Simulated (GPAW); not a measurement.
## Energy mapping worked by hand: GdBi

Aim: get Heisenberg couplings of GdBi from the energies of collinear orders, with pencil and paper, and test them on an order left out of the fit.

Calculated with GPAW 26.7.0; PBE with U = 6 eV on Gd f; plane waves with GPAW's PAW setups, scalar-relativistic.

## 1. The structure

Symmetry: Fm-3m, No. 225, cubic system. The conventional cell has a = 6.388 Å, b = 6.388 Å, c = 6.388 Å, α = 90.00°, β = 90.00°, γ = 90.00°. Gd has 6 Bi at 3.19 Å nearest. Nearest to Bi lie 6 Gd at 3.19 Å. Farther neighbours are not listed.

The cell comes from a database of computed structures and need not be the stable phase.

## 2. The parallel order

All energies count from this run. A Hubbard term is added for the open shell, at a value in common use.

order1.py

```python
import json
import numpy as np
from ase import Atoms
from ase.parallel import paropen, parprint
from gpaw import GPAW

atoms = Atoms(['Gd', 'Bi'],
    cell=[[0.0, 3.19414874, 3.19414874],
         [3.19414874, 0.0, 3.19414874],
         [3.19414874, 3.19414874, 0.0]],
    scaled_positions=[[0.0, 0.0, 0.0],
         [0.5, 0.5, 0.5]],
    pbc=True,
    magmoms=[7.0, 0.0])
atoms.calc = GPAW(mode={'name': 'pw', 'ecut': 700},
    xc='PBE',
    kpts={'size': (8, 8, 8), 'gamma': True},
    occupations={'name': 'fermi-dirac', 'width': 0.05},
    convergence={'density': 1e-05, 'energy': 1e-05},
    maxiter=200,
    setups={'Gd': ':f,6.0'},
    symmetry={'tolerance': 1e-4},
    txt='order1.txt')
e = atoms.get_potential_energy(force_consistent=True)
res = {'free_energy': e, 'energy_sigma0': atoms.get_potential_energy(), 'fermi_energy': atoms.calc.get_fermi_level()}
res['moments'] = atoms.get_magnetic_moments().tolist()
res['total'] = atoms.get_magnetic_moment()
parprint('site moments (muB):', np.round(res['moments'], 3))
parprint(f"total moment: {res['total']:.3f} muB")
parprint(f'free energy: {e:.6f} eV')
atoms.calc.write('order1.gpw')
with paropen('results.json', 'w') as f:
    json.dump(res, f)
```

The run is started by

```bash
$ OMP_NUM_THREADS=1 mpirun -n 4 gpaw python order1.py > order1.log
```

Output:

```text
site moments (muB): [ 6.963 -0.053]
total moment: 7.020 muB
free energy: -20.164136 eV

--- order1.txt ---
Input parameters:
  mode=PW(ecut=700),
  convergence={'density': 1e-05, 'energy': 1e-05},
  kpts=MonkhorstPack(size=(8, 8, 8), gamma=True),
  maxiter=200,
  occupations=Occupations(name='fermi-dirac', width=0.05),
  setups={'Gd': ':f,6.0'},
  symmetry=Symmetry(tolerance=0.0001),
  xc=XC(name='PBE')

[...]
|          9 |        -3.208 |     1.000 |        -3.212 |     1.000 |
[...]
|         18 |         8.540 |     0.000 |        10.238 |     0.000 |
|         19 |         8.540 |     0.000 |        10.487 |     0.000 |
|         20 |         8.635 |     0.000 |        10.767 |     0.000 |
|        ... |               |           |               |           |
|         27 |        18.531 |     0.000 |        19.064 |     0.000 |

No gap
No difference between direct/indirect transitions

[key lines of the parts left out:]
Free energy:     -20.164136
Converged in 13 steps
dipole moment: (-35.677299, -35.677299, -35.677299)  # |e|*Ang
Fermi level: 7.738
```

Elapsed: 24 s, on 4 MPI ranks of Intel Xeon Platinum 8559C (Emerald Rapids), shared host; peak memory 1 GiB; 96 s of CPU time.

Spin moment in the augmentation sphere by atom:

```tsv
atom	spin moment in the augmentation sphere (μB)
Gd1	6.96
Bi2	-0.05
```

Read from the output:

```yaml
magnetization: 7.020 μB
final_state: ferromagnetic
```

After 13 cycles the largest moment stands at 6.96 μB.

## 3. The orders used for the fit

The other orders were run with the same settings, on meshes that hold the same points. Free energies (smearing 0.05 eV, its entropy term included) are divided by the number of Gd atoms; q is in fractions of the reciprocal vectors of the first run's cell.

```tsv
order	atoms	mesh	free energy (eV)	eV per Gd	largest moment (μB)
F +	2	8×8×8	-20.1641	-20.1641	6.96
AF q=(0,1/2,1/2) +-	4	8×4×8	-40.3388	-20.1694	6.98
```

## 4. Counting neighbours

With E = −Σ J e_i·e_j over ordered pairs of unit vectors, turning a neighbour from parallel to opposed costs 2J a Gd atom. So an order lies 2 Σ n J over the parallel one, n being the opposed neighbours in each shell.

```tsv
shell	distance (Å)	neighbours	opposed in AF q=(0,1/2,1/2) +-	opposed in AF q=(0,0,1/2) +-
J1	4.52	12	8	6
J2	6.39	6	0	6
```

Only J1 is kept.

## 5. Solving

```
2 × 8 × J1 = -5.25 meV    (AF q=(0,1/2,1/2) +-)
J1 = -0.33 meV
```

## 6. The test

The couplings now give the orders that were left out:

```
2 × 6 × (-0.33) = -3.96 meV    (AF q=(0,0,1/2) +-)
```

The runs themselves:

```tsv
order	atoms	mesh	free energy (eV)	eV per Gd	largest moment (μB)	over the parallel order (meV)	foretold (meV)
AF q=(0,0,1/2) +-	4	8×8×4	-40.3545	-20.1772	6.99	-13.09	-3.96
```

## 7. One more shell

The miss asks for the next shell, which takes one more order into the fit and leaves none for a test.

```
2 × 8 × J1 = -5.25 meV    (AF q=(0,1/2,1/2) +-)
2 × 6 × J1 + 2 × 6 × J2 = -13.09 meV    (AF q=(0,0,1/2) +-)
J1 = -0.33 meV
J2 = -0.76 meV
```

## 8. Outcome

```yaml
j1_gd_gd_at_4p52_a: -0.33 meV
largest_miss_on_the_orders_left_out: 9.1 meV
j1_with_2_shells: -0.33 meV
j2_with_2_shells: -0.76 meV
```

**Reading.** The model misses the order left out by 9.1 meV, 70 % of the span of the orders, so it fails: these couplings alone don't describe the crystal. With the next shell added the couplings are J1 = -0.33 and J2 = -0.76 meV, untested. The first dropped shell that the test feels is J2 at 6.39 Å. The site moments spread by 0.42 % over the orders. In a metal couplings reach far, and the mesh was not tested. The couplings are effective ones: further shells with opposed neighbours are folded into them or show in the miss. No mean-field temperature is given: it needs a model that holds, an unfrustrated order and couplings in all three dimensions. The f shell is half filled, so the spin-only picture is fair.

[Logs and program files are shortened in this print: banners, set-up blocks, solver, clock and traceback lines can be left out without a mark of their own.]

[Logs are printed without paths, hosts, clocks, repeated set-up lines and the standing remarks that a program may print on its own settings, such as how far it seeks lower states.]

[Hosts, paths, dates, database ids (printed as entryN), source tags and the programs' standing remarks are cut or masked in the printed files.]

[Where a cell is said to come from a database of computed structures, the database is the Materials Project.]
